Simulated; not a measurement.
# From PBE to G0W0: Si3N4 (I-43d)

How far does one-shot GW move the PBE gap of Si3N4 (I-43d)?

Program: an electronic-structure code. Level of theory: PBE, then G0W0 on it, plane waves, PAW. Results are calculated unless marked as measured.

## (1) The structure

Symmetry: I-43d, No. 220, cubic system. The conventional cell has a = 6.475 Å, b = 6.475 Å, c = 6.475 Å, α = 90.00°, β = 90.00°, γ = 90.00°. Nearest to Si lie 4 N at 1.75 Å. N has 3 Si at 1.75 Å nearest. Farther neighbours and most contacts between anions are not listed.

As a file:

```cif
data_structure
_symmetry_space_group_name_H-M 'I-43d'
_symmetry_Int_Tables_number 220
_cell_length_a 6.4747
_cell_length_b 6.4747
_cell_length_c 6.4747
_cell_angle_alpha 90.000
_cell_angle_beta 90.000
_cell_angle_gamma 90.000
_cell_volume 271.43
loop_
_atom_site_label
_atom_site_type_symbol
_atom_site_symmetry_multiplicity
_atom_site_Wyckoff_symbol
_atom_site_fract_x
_atom_site_fract_y
_atom_site_fract_z
_atom_site_occupancy
Si1 Si 12 b 0.37500 0.50000 0.75000 1
N1 N 16 c 0.28140 0.28140 0.28140 1
```

The cell and positions come from the Crystallography Open Database and are kept as given unless a step says otherwise. This is not the form that Si3N4 usually takes at ambient conditions. The default PAW set here is soft_2. Its files were made with PBE.

## (2) Bands along the symmetry lines

Levels along a band path and on the mesh show where this functional puts the band edges.

This step: DFT, PBE, plane waves, PAW.

File input.yaml:

```yaml
crystal:
  lattice:
    - [-3.23735, 3.23735, 3.23735]
    - [3.23735, -3.23735, 3.23735]
    - [3.23735, 3.23735, -3.23735]
  atoms:
    - { symbol: Si, position: [0.25, 0.125, 0.875] }
    - { symbol: Si, position: [0.875, 0.25, 0.125] }
    - { symbol: Si, position: [0.75, 0.375, 0.625] }
    - { symbol: Si, position: [0.625, 0.75, 0.375] }
    - { symbol: Si, position: [0.125, 0.875, 0.25] }
    - { symbol: Si, position: [0.375, 0.625, 0.75] }
    - { symbol: "N", position: [0.5628, 0.5628, 0.5628] }
    - { symbol: "N", position: [0.4372, 0.5, 0.0] }
    - { symbol: "N", position: [0.5, 0.0, 0.9372] }
    - { symbol: "N", position: [0.0, 0.4372, 0.5] }
    - { symbol: "N", position: [0.9372, 0.5, 0.0] }
    - { symbol: "N", position: [0.0628, 0.0628, 0.0628] }
    - { symbol: "N", position: [0.0, 0.9372, 0.5] }
    - { symbol: "N", position: [0.5, 0.0, 0.4372] }
kpoints:
  mp_grid: { grid: [6, 6, 6] }
  band_path:
    path:
      - [[0.0, 0.0, 0.0], [0.5, -0.5, 0.5], [-6.440960319921e-18, 6.440960319921e-18, 0.5], [0.0, 0.0, 0.0], [0.25, 0.25, 0.25], [0.5, -0.5, 0.5]]
      - [[0.25, 0.25, 0.25], [-6.440960319921e-18, 6.440960319921e-18, 0.5]]
    npoints: 10
hamiltonian:
  xc: pbe
scf:
  occupations: { method: fermi_dirac, width: 0.02 }
  n_extra_bands: 8
output:
  forces: true
  stress: true
  eigenvalues: true
  write_density: true
  write_potential: true
  elf: true
  volumetric_format: npy
```

On the command line:

```sh
$ dft run input.yaml --threads 3 --pin off --max-ram 64512MiB --backend cuda --events-out ev --progress --plain --runs-dir out --devices 1 --max-vram 24GiB  # rebuilt from the run's record
```

Numbers of over 12 decimals in the logs are rounded to 6 here.

Log:

```text
scf.n_extra_bands = 8 over 32 filled bands (N_el = 64.0): the run solves 40 bands
GPUs: using 1 of 1 available (devices: 1).
Engine: dft, x86_64-unknown-linux-gnu
Pseudopotentials: kind: paw
Pseudopotential: Si, paw, valence charge 4, recommended cutoff 420 eV (normal), Si.paw
Pseudopotential: N, paw, valence charge 5, recommended cutoff 420 eV (normal), N.paw
Functional definition: PBE
  parameter kappa = 0.804
  parameter beta = 0.066725
  exchange = pbe_x(kappa = kappa, mu = beta*pi^2/3)
  correlation = pbe_c(beta = beta)
device memory: the entry about to start is reckoned to put 3.1 GiB on a device that reports 67.2 GiB free (of which the cap on the GPU budget leaves the run 24.0 GiB)
GPU FFT provider: cuFFT
GPU libraries: cuBLAS 13.8.1, cuFFT 12.4.0, cuSOLVER 12.3.2
Crystal: 14 atoms, lattice volume = 135.715 Å³
Basis set: ecut = 420 eV, 2659 PW (Γ), exchange–correlation on 80×80×80 points (8 copies of the dense FFT grid, shifted against one another)
Bands: 40, of which v1, the nominal top of the filled ones, is band 32 counted from 1 (31 counted from 0)
Symmetry: 24 space group operations
Space group: I-43d (ITA 220), of the structure as read, at distance tolerance 5.1e-5 Å
k-points: 16 of 216 (time reversal used)
Non-local potential: Si, projectors of the file, l = 0: 2, l = 1: 2, l = 2: 2
Non-local potential: N, projectors of the file, l = 0: 2, l = 1: 2, l = 2: 1
PAW form: soft (Blöchl's): semilocal exchange-correlation on the pseudo side does not see the compensation charge
PAW one-centre angular grid: Si, 110 points (default); XC on 64 Gauss nodes
PAW one-centre angular grid: N, 110 points (default); XC on 64 Gauss nodes
Initial density: superposition of atomic densities (neutral atoms: chi_scale 0, normalization atom), corrected by the library's trained network
Initial wavefunctions: pseudopotential atomic-orbital guess
GPU buffer pool allocated for 64000 grid points (all kernels)
GPU transforms: local potential and band sums: pruned to the plane-wave sphere, on 40×40×40
Functional: x = pbe(κ = 0.804, μ = 0.219515), c = pbe(β = 0.066725)
SCF iter   1: F=—  HF=-6900.411386 eV  |F-HF|=—  |Δ(HF+E_count)|=         —  Δρ=2.40e-3  dr2=3.74e-3  ethr=1.77e-3  ⟨swp⟩=8.0  Hψ=3245  notcnv=0  defer=1
preconditioner: auto → Resta (q_TF=auto, 2.407 Å⁻¹)  ε∞=4.8  [insulator: Δε(μ)=4.054 eV  Ē_g=13.125 eV  σ=0.020 eV  W_gap=1.00  n_scr=42 (ndim 8)  ℏωp=25.5 eV  f_vac=0.000  D(μ)=0.00/eV (n_scr^D=0)  ε∞_Penn≈4.8]
SCF iter   2: F=—  HF=-6900.413287 eV  |F-HF|=—  |Δ(HF+E_count)|=   1.90e-3  Δρ=1.34e-3  dr2=9.48e-4  ethr=5.84e-6  ⟨swp⟩=2.4  Hψ=1268  notcnv=0  defer=33
SCF iter   3: F=—  HF=-6900.413745 eV  |F-HF|=—  |Δ(HF+E_count)|=   4.58e-4  Δρ=2.19e-4  dr2=3.43e-5  ethr=1.48e-6  ⟨swp⟩=2.9  Hψ=1163  notcnv=0  defer=33
SCF iter   4: F=—  HF=-6900.413675 eV  |F-HF|=—  |Δ(HF+E_count)|=   6.95e-5  Δρ=5.56e-5  dr2=1.62e-6  ethr=5.36e-8  ⟨swp⟩=2.0  Hψ=1081  notcnv=0  defer=33
SCF iter   5: F=—  HF=-6900.413676 eV  |F-HF|=—  |Δ(HF+E_count)|=   9.75e-7  Δρ=1.36e-5  dr2=1.59e-7  ethr=2.53e-9  ⟨swp⟩=2.2  Hψ=1106  notcnv=0  defer=33
SCF iter   6: F=-6900.413676 eV  HF=-6900.413676 eV  |F-HF|=5.09e-9  |Δ(HF+E_count)|=   2.64e-8  Δρ=2.48e-6  dr2=5.05e-9  ethr=1.56e-10  ⟨swp⟩=15.2  Hψ=4943  notcnv=0
SCF 1 converged in 6 iterations: F = -6900.413676 eV  dr2 = 5.05e-9
  greatest PAW one-centre occupation: 0.788 electrons in one spin orbital (limit 2), on the N atom at site 13 (counted from 0), in its partial waves of l = 0
device memory: the entry about to start is reckoned to put 4.1 GiB on a device that reports 67.2 GiB free (of which the cap on the GPU budget leaves the run 24.0 GiB)
NSCF: frozen V_eff on 62 k-points, pencils in batches of 32, up to order 176
SCF converged after 6 iterations
Free energy (F): -6900.413676 eV
Harris-Foulkes:  -6900.413676 eV  (|F-HF|=5.09e-9)
Internal energy: -6900.413676 eV  (E = F + TS)
E sigma→0 (E₀):  -6900.413676 eV
Fermi energy:    11.389676 eV
--- Per-component energies (eV) ---
  E_band       = 139.055005
  E_kinetic    = 1349.068181
  E_local      = -1753.228709  (includes V_loc(G=0)·N_el)
  E_nonlocal   = 508.329642
  E_hartree    = 559.909926
  E_xc         = -826.438210
  E_vxc        = -911.597946  (∫ρ·V_xc dr)
  E_paw        = -4099.752769  (= ΣΔE_a)
  E_vpaw       = -173.336751  (= ΣTr[D̂ρ^β])
  E_aug_tail   = 0.000836  (compensation charges beyond the density's cutoff)
  E_ewald      = -2638.302572
  E_smearing   = -0.000000  (= −TS)
  E_closure    = 0.000000  (closes the sum)
  Σ components = -6900.413676   (vs F -6900.413676, Δ=0.00e0)
--- Forces (eV/Å), atoms counted from 1 ---
  atom   1  Si    -0.00000000     0.00000000    -0.00000000
  atom   2  Si     0.00000000     0.00000000     0.00000000
  atom   3  Si    -0.00000000    -0.00000000     0.00000000
  atom   4  Si     0.00000000     0.00000000     0.00000000
  atom   5  Si    -0.00000000    -0.00000000    -0.00000000
  atom   6  Si     0.00000000    -0.00000000    -0.00000000
  atom   7  N     -0.01202762    -0.01202762    -0.01202762
  atom   8  N     -0.01202762     0.01202762     0.01202762
  atom   9  N      0.01202762     0.01202762    -0.01202762
  atom  10  N      0.01202762    -0.01202762     0.01202762
  atom  11  N     -0.01202762     0.01202762     0.01202762
  atom  12  N     -0.01202762    -0.01202762    -0.01202762
  atom  13  N      0.01202762    -0.01202762     0.01202762
  atom  14  N      0.01202762     0.01202762    -0.01202762
  max |Σ_I F_I| component: 8.15e-17 eV/Å
--- Stress (GPa, compression-positive) ---
        1.940570       0.000000       0.000000
       -0.000000       1.940570       0.000000
        0.000000       0.000000       1.940570
  P = ⅓ Tr σ = 1.9406 GPa (19.406 kbar)
--- Band table (eV; the first three rows and the last of 16) ---
  k-point 0: bands = [... 28 lower, 9.1737, 9.1737, 9.1737, 9.2698, 13.9743, 13.9743, 14.0009, 14.0036, ... 4 higher]
  k-point 1: bands = [... 28 lower, 8.8100, 9.0077, 9.2070, 9.2242, 13.4802, 13.6531, 14.2164, 14.4589, ... 4 higher]
  k-point 2: bands = [... 28 lower, 8.0058, 8.5347, 9.2795, 9.2839, 13.8120, 13.8949, 14.7373, 15.1997, ... 4 higher]
  k-point 15: bands = [... 28 lower, 7.4286, 7.4286, 8.1362, 8.1362, 14.7481, 14.7481, 14.7481, 14.7481, ... 4 higher]
```

It took 5.7 s on 1 × NVIDIA H100 80GB HBM3 (shared by 3 runs) with 3 threads of AMD EPYC 7R13 (Zen 3), shared host; peak memory 1 GiB; 11 s of CPU time.

In the SCF lines HF is the Harris–Foulkes energy and dr2 the Hartree energy of the density residual, in eV; the loop may stop once dr2 is under the threshold and the program's other checks hold. Hψ counts applications of the Hamiltonian.

This step gave:

```yaml
pressure: 1.941 GPa
filled_bands: 32
gap: 4.062 eV
valence_top_at: k = (0.000, 0.333, 0.333)
conduction_bottom_at: k = (0.150, -0.150, 0.150)
least_direct_gap: 4.243 eV
```

Over mesh and path the gap is 4.062 eV, from k = (0.000, 0.333, 0.333) to k = (0.150, -0.150, 0.150). The least direct gap found is 4.243 eV, at k = (0.000, 0.000, 0.200). On the 6×6×6 mesh alone the same run gives 4.074 eV, so that mesh misses an edge of PBE: 4.074 − 4.062 = +0.012 eV.

Electronic bands along the path, in eV, zero at the top of the highest nominally filled band:

```csv
point,band 29,band 30,band 31,band 32,band 33,band 34,band 35,band 36
Γ,-0.16,-0.16,-0.16,-0.07,4.64,4.64,4.67,4.67
halfway,-1.13,-0.83,-0.42,-0.42,4.11,4.35,5.70,5.70
H,-1.91,-1.91,-1.20,-1.20,5.41,5.41,5.41,5.41
halfway,-1.43,-1.43,-0.53,-0.53,4.78,4.78,5.94,5.94
N,-1.27,-1.27,-0.02,-0.02,4.98,4.98,5.93,5.93
halfway,-0.90,-0.56,-0.09,-0.08,4.21,4.36,5.12,5.52
Γ,-0.16,-0.16,-0.16,-0.07,4.64,4.64,4.67,4.67
halfway,-1.32,-0.35,-0.17,-0.17,4.45,4.45,5.74,5.76
P,-0.55,-0.55,-0.55,-0.55,5.78,5.78,6.59,6.59
halfway,-1.15,-1.15,-0.85,-0.14,4.95,4.95,5.91,6.50
H,-1.91,-1.91,-1.20,-1.20,5.41,5.41,5.41,5.41
jump to P,-0.55,-0.55,-0.55,-0.55,5.78,5.78,6.59,6.59
halfway,-1.05,-1.05,-0.16,-0.16,5.25,5.25,6.34,6.34
N,-1.27,-1.27,-0.02,-0.02,4.98,4.98,5.93,5.93
```

Valence density in the ac plane of the conventional cell at fractional y = 0.000, with atoms of Si within 0.2 Å of it. It is the smooth field of the valence electrons, not physical close to the nuclei.

Ten even steps from '_' (0.1 e/Å³) to '@' (3.6 e/Å³), each cell a mean:
```
++++::..__..::##@@%%--____________--
....________..==**++::..__________..
______________..::::..______________
__________________..________________
____________________________________
________________......______________
____________..::==--::..____________
--::..____..::++%%##--..__________..
%%##--..__..::##@@%%--__________..==
@@%%==..____..--++==..__________..**
**++::..______......____________..==
::..____________________________..::
..________________________________..
____________________________________
....______________________________..
==--..__________________________..--
%%##--..____..::--::..__________::++
@@%%==..__..::++%%**::__________..++
```
Columns run along a (6.5 Å), rows up along c (6.5 Å), edges of the conventional cell, whose origin can differ from the input's. Atoms in or near the plane, at fractional coordinates: Si at (0.88, 0.25), Si at (0.62, 0.75).

Electrostatic potential energy in the ac plane of the conventional cell at fractional y = 0.000, with atoms of Si within 0.2 Å of it. With pseudopotentials it is smooth inside the atoms' cores, unlike the true potential.

Values in eV, 10 rows by 16 columns, each cell a mean:
```
 -9  -4   5   1  -1   3 -17 -42 -30   1   8   9  11  13  13   5
 12  12  11   9  10  11  10   3  -7 -25 -30 -14   5  11  13  13
 12  12  12  12  12  13  12   6 -19 -47 -50 -34   0  10  13  13
 12  11  10   8   8  10   6  -5  -8 -14 -17  -6   7  12  13  13
-23 -15   2  -2  -4   2 -21 -48 -34   2  10  11  12  13  12  -2
-43 -31   0   1  -1   4   1  -9  -1  11  13  12  10   8   6 -16
  0   7  11  10   9  10  11  12  13  13  12   8  -5 -25 -29 -14
  0  10  13  12  12  12  12  12  12  13  12   6 -20 -47 -50 -34
 -7   1   9   8   7   9  11  11  12  13  13  10   0 -14 -17  -9
-48 -36  -2  -1  -4   2  -6 -24 -12   9  13  12  11  10   8 -18
```
Columns run along a (6.5 Å; values clipped at the 3rd and 97th percentile), rows up along c (6.5 Å), edges of the conventional cell, whose origin can differ from the input's. Atoms in or near the plane, at fractional coordinates: Si at (0.88, 0.25), Si at (0.62, 0.75).

(Continued in part 2 of 2.)

[Paths, hosts, dates, memory and timing lines, banners, echoed tables and standing remarks are left out of the program output.]

[Logs are printed without paths, hosts, clocks, repeated set-up lines and the standing remarks that a program may print on its own settings, such as how far it seeks lower states.]

[Runs of the session that timed out or met a known fault of the program may be left out.]

[Cells called generated may have been cut or substituted from an entry of the Crystallography Open Database or the Materials Project.]

[Hosts, paths, dates, database ids (printed as entryN), source tags and the programs' standing remarks are cut or masked in the printed files.]

[Where an RPA ε∞ is given, it is that of the G0W0 mesh and is not shown converged in it. Names of k-points follow the symmetry that the program found, which can be lower than the space group named. Band edges on a path are those of the sampled points; other points can move an edge, and change direct to indirect where valleys lie close.]

[Hybrid gaps are those of their k-mesh and are not shown converged in it.]
